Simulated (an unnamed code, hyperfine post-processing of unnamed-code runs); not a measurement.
# Fermi-contact shifts in LiMnPO4, part 2 of 2

Wanted: contact shifts and dipolar anisotropies of 7Li, 31P and 17O in paramagnetic LiMnPO4 at 320 K.

DFT, r2SCAN, plane-wave PAW, default files, collinear spin, scalar-relativistic.

So far. Step 2 (The ferromagnetic state): Spin density in the ac plane at fractional y = 0.000, with atoms of Mn and P and O and Li within 0.2 Å of it.

**3. Reversing single moments**

Above the ordering point the moments are not free: their couplings set the Weiss constant, which scales every shift. Reversing one ion measures these couplings, and shows at once how much of each shift that ion sends.

File input.yaml:

```yaml
crystal:
  lattice:
    - [6.407366, 0.0, 0.0]
    - [0.0, 5.636964, 0.0]
    - [0.0, 0.0, 8.474394]
  atoms:
    - { symbol: Mn, position: [0.25, 0.0, 0.1795973464], spin: -4.1 }
    - { symbol: Mn, position: [0.75, 0.0, 0.8204026536], spin: 4.1 }
    - { symbol: Mn, position: [0.25, 0.5, 0.679603859], spin: 4.1 }
    - { symbol: Mn, position: [0.75, 0.5, 0.320396141], spin: 4.1 }
    - { symbol: P, position: [0.75, 0.5, 0.647846526] }
    - { symbol: P, position: [0.75, 0.0, 0.1478382076] }
    - { symbol: P, position: [0.25, 0.5, 0.352153474] }
    - { symbol: P, position: [0.25, 0.0, 0.8521617924] }
    - { symbol: O, position: [0.9446424768, 0.5, 0.7548012871] }
    - { symbol: O, position: [0.9446421964, 0.0, 0.2547966893] }
    - { symbol: O, position: [0.5553575232, 0.5, 0.7548012871] }
    - { symbol: O, position: [0.5553578036, 0.0, 0.2547966893] }
    - { symbol: O, position: [0.4446424768, 0.5, 0.2451987129] }
    - { symbol: O, position: [0.4446421964, 0.0, 0.7452033107] }
    - { symbol: O, position: [0.0553575232, 0.5, 0.2451987129] }
    - { symbol: O, position: [0.0553578036, 0.0, 0.7452033107] }
    - { symbol: O, position: [0.25, 0.2197355525, 0.9631241659] }
    - { symbol: O, position: [0.25, 0.7197351267, 0.4631190634] }
    - { symbol: O, position: [0.75, 0.2197355525, 0.0368758341] }
    - { symbol: O, position: [0.75, 0.7197351267, 0.5368809366] }
    - { symbol: O, position: [0.25, 0.7802644475, 0.9631241659] }
    - { symbol: O, position: [0.25, 0.2802648733, 0.4631190634] }
    - { symbol: O, position: [0.75, 0.7802644475, 0.0368758341] }
    - { symbol: O, position: [0.75, 0.2802648733, 0.5368809366] }
    - { symbol: Li, position: [0.0, 0.5, 0.0] }
    - { symbol: Li, position: [0.0, 0.0, 0.5] }
    - { symbol: Li, position: [0.5, 0.5, 0.0] }
    - { symbol: Li, position: [0.5, 0.0, 0.5] }
magnetization:
  spin_polarized: true
kpoints:
  mp_grid: { grid: [4, 4, 3] }
scf:
  lower_state_search: "off"
  occupations: { method: fermi_dirac, width: 0.02 }
hamiltonian:
  xc: r2scan
output:
  efg:
    contact_densities: true
    quadrupole_moments_barn: { Mn: 0.33, O: -0.02558, Li: -0.0401 }
  forces: false
```

Launch:

```bash
dft run input.yaml --threads 8 --pin off --max-ram 16384MiB --backend cpu --events-out ev --progress --plain --runs-dir out
```

What it wrote:

```text
[a pick of lines, long numbers rounded; other set-up, energy and force rows are left out]
[...]
atom   1  Mn V_zz =    -7.798526   η = 0.7641   by run symmetry: allowed   C_q = -62.2273 MHz
[...]
atom   2  Mn V_zz =    -7.840209   η = 0.7589   by run symmetry: allowed   C_q = -62.5599 MHz
[...]
atom   3  Mn V_zz =    -7.806521   η = 0.7621   by run symmetry: allowed   C_q = -62.2911 MHz
[...]
atom   4  Mn V_zz =    -7.828151   η = 0.7601   by run symmetry: allowed   C_q = -62.4637 MHz
[...]
atom   5  P  V_zz =    -0.131307   η = 0.6831   by run symmetry: allowed
[...]
atom   6  P  V_zz =    -0.125672   η = 0.6152   by run symmetry: allowed
[...]
atom   7  P  V_zz =    -0.130392   η = 0.7424   by run symmetry: allowed
[...]
atom   8  P  V_zz =    -0.131786   η = 0.7035   by run symmetry: allowed
[...]
atom   9  O  V_zz =    +9.045260   η = 0.3449   by run symmetry: allowed   C_q = -5.5947 MHz
[...]
atom  14  O  V_zz =    +9.039570   η = 0.3421   by run symmetry: allowed   C_q = -5.5912 MHz
[...]
atom  15  O  V_zz =    +9.025949   η = 0.3408   by run symmetry: allowed   C_q = -5.5827 MHz
[...]
atom  16  O  V_zz =    +9.039570   η = 0.3421   by run symmetry: allowed   C_q = -5.5912 MHz
[...]
atom  21  O  V_zz =    +7.496461   η = 0.6143   by run symmetry: allowed   C_q = -4.6367 MHz
[...]
atom  22  O  V_zz =    +7.509132   η = 0.6079   by run symmetry: allowed   C_q = -4.6446 MHz
[...]
atom  23  O  V_zz =    +7.547734   η = 0.5869   by run symmetry: allowed   C_q = -4.6684 MHz
[...]
atom  24  O  V_zz =    +7.548678   η = 0.5874   by run symmetry: allowed   C_q = -4.6690 MHz
[...]
atom  25  Li V_zz =    -0.076384   η = 0.8565   by run symmetry: allowed   C_q = +0.0741 MHz
[...]
atom  26  Li V_zz =    -0.075966   η = 0.8595   by run symmetry: allowed   C_q = +0.0737 MHz
[...]
atom  27  Li V_zz =    -0.076384   η = 0.8565   by run symmetry: allowed   C_q = +0.0741 MHz
[...]
atom  28  Li V_zz =    -0.075966   η = 0.8595   by run symmetry: allowed   C_q = +0.0737 MHz
[...]
```

The job ended after 66 s (8 threads of Arm Neoverse V2, shared host; peak memory 3.2 GiB).

The parallel state has -28594.7959 eV at zero smearing. Each flip reverses one ion with all its periodic images. It gives an energy and, by half the change of the contact field, the share of that set of ions in each shift at 320 K (ppm; atoms of one site can get unlike shares):

```tsv
atom reversed	energy (eV)	change (meV)	Li	P	O(1)	O(2)
Mn1	-28594.8450	-49.1	-65 / -12	-306 / 298 / 2650 / 8280	455 / 592 / 1930 / 13100	152 / 246 / 5130 / 15600
```

In mean-field theory Θ = ΔE (S + 1) / (6 S k_B): Θ = -133 K. Couplings between an ion and its own images are missing, but in this cell they lie beyond the nearest magnetic neighbours. Θ = 0 is used for the shifts.

**4. The ladder of functionals**

Spin transfer to the ligands hangs on how far the functional delocalises the open shell, so other levels show how much the fields depend on it.

Contact fields (T) with all moments parallel; times on 8 threads of Arm Neoverse V2, shared host. Each level takes the cutoff that its files ask for.

```tsv
level	moment (μB)	time	Li	P	O(1)	O(2)
r2SCAN	20.00	58 s	-0.0315	2.23	3.27	4.31
r2SCAN +U Mn 1 eV	20.00	48 s	-0.0293	2.16	3.03	4.06
LDA +U Mn 3.9 eV	20.00	28 s	-0.00923	1.91	1.57	2.80
```

**5. Shifts at temperature**

The shift is δ = B · g μB (S + 1) / (3 k_B (T − Θ)) with g = 2; at 320 K and Θ = 0 K one tesla gives 4898 ppm. The anisotropy is a sum over point dipoles on the Mn ions, scaled alike; on atoms bound to Mn, spin in their own p shell adds an anisotropy that this leaves out.

```tsv
site	nucleus	δ_iso (ppm)	with the calculated Θ	reduced anisotropy (ppm)	asymmetry
Li	7Li	-154	-109	1070	0.97
P	31P	10900	7730	-500	0.77
O(1)	17O	16000	11300	4350	0.45
O(2)	17O	21100	14900	4820	0.14
```

The reduced anisotropy is δ_zz − δ_iso, with zz the principal value farthest from δ_iso. The Weiss constant adds its own doubt: exchange couplings from semilocal functionals can miss even their sign, and a Θ lower by 100 K would lower every shift by 24 %.

7Li MAS at 7.05 T (116.7 MHz), 60 kHz, 320 K; contact and dipolar shift alone, no orbital or quadrupolar part; lines under 1.5 % of the strongest are left out. NMR lines, with heights relative to the strongest:

```tsv
position (ppm)	label	intensity
-1697.1	Li -3	2.4
-1182.8	Li -2	13
-668.5	Li -1	49
-154.2	Li centre	100
360.1	Li +1	47
874.4	Li +2	13
1388.7	Li +3	2.5
```

31P MAS at 7.05 T (121.6 MHz), 60 kHz, 320 K; contact and dipolar shift alone, no orbital or quadrupolar part; lines under 1.5 % of the strongest are left out. Lines of the NMR spectrum (strongest = 100):

```tsv
position (ppm)	label	intensity
9947.2	P -2	1.5
10440.5	P -1	8.3
10933.9	P centre	100
11427.2	P +1	9.1
```

**6. Outcome**

```json
{"spin of Mn": "2.50", "Weiss constant, mean field (rough, not used)": "-133 K", "7Li contact shift at 320 K, Θ = 0 K": "-154 ppm", "31P contact shift at 320 K, Θ = 0 K": "10900 ppm", "17O contact shift at 320 K, Θ = 0 K": "16000, 21100 ppm"}
```

What this shows: At 320 K the Mn moments shift 7Li on Li by -154 ppm, 31P on P by 10900 ppm, 17O on O(1) by 16000 ppm and 17O on O(2) by 21100 ppm, scaled with a pure Curie law. No measured Weiss constant is at hand, and the one from single flips is too rough to scale with, so the shifts are given for a pure Curie law; each 30 K of Θ would move them by about 9 %. The calculated Θ of -133 K would multiply them by 0.71. Over the levels shown that keep the moment, the field at Li runs from -0.0315 T (r2SCAN) to -0.00923 T (LDA +U Mn 3.9 eV). 1 further run of this session (trial settings, or flips that did not finish) is not shown. The shift of Li is negative: the spin density at the nucleus is opposite to the Mn moments, the mark of spin polarisation outweighing delocalisation. All this holds only well above the ordering temperature and the strongest exchange, neither of which is computed. The orbital (chemical) shift and the pseudocontact shift from g anisotropy are not included. For anions bound to the magnetic ion the point-dipole anisotropy lacks the spin in their own p orbitals, and their lines are broad and relax fast. The dipole sum is for a spherical crystallite; bulk susceptibility, which broadens real lines, and quadrupolar couplings are left out.

[Logs are printed without paths, hosts, clocks, repeated set-up lines and the standing remarks that a program may print on its own settings, such as how far it seeks lower states.]

[Hosts, paths, dates, database ids (printed as entryN), source tags and the programs' standing remarks are cut or masked in the printed files.]
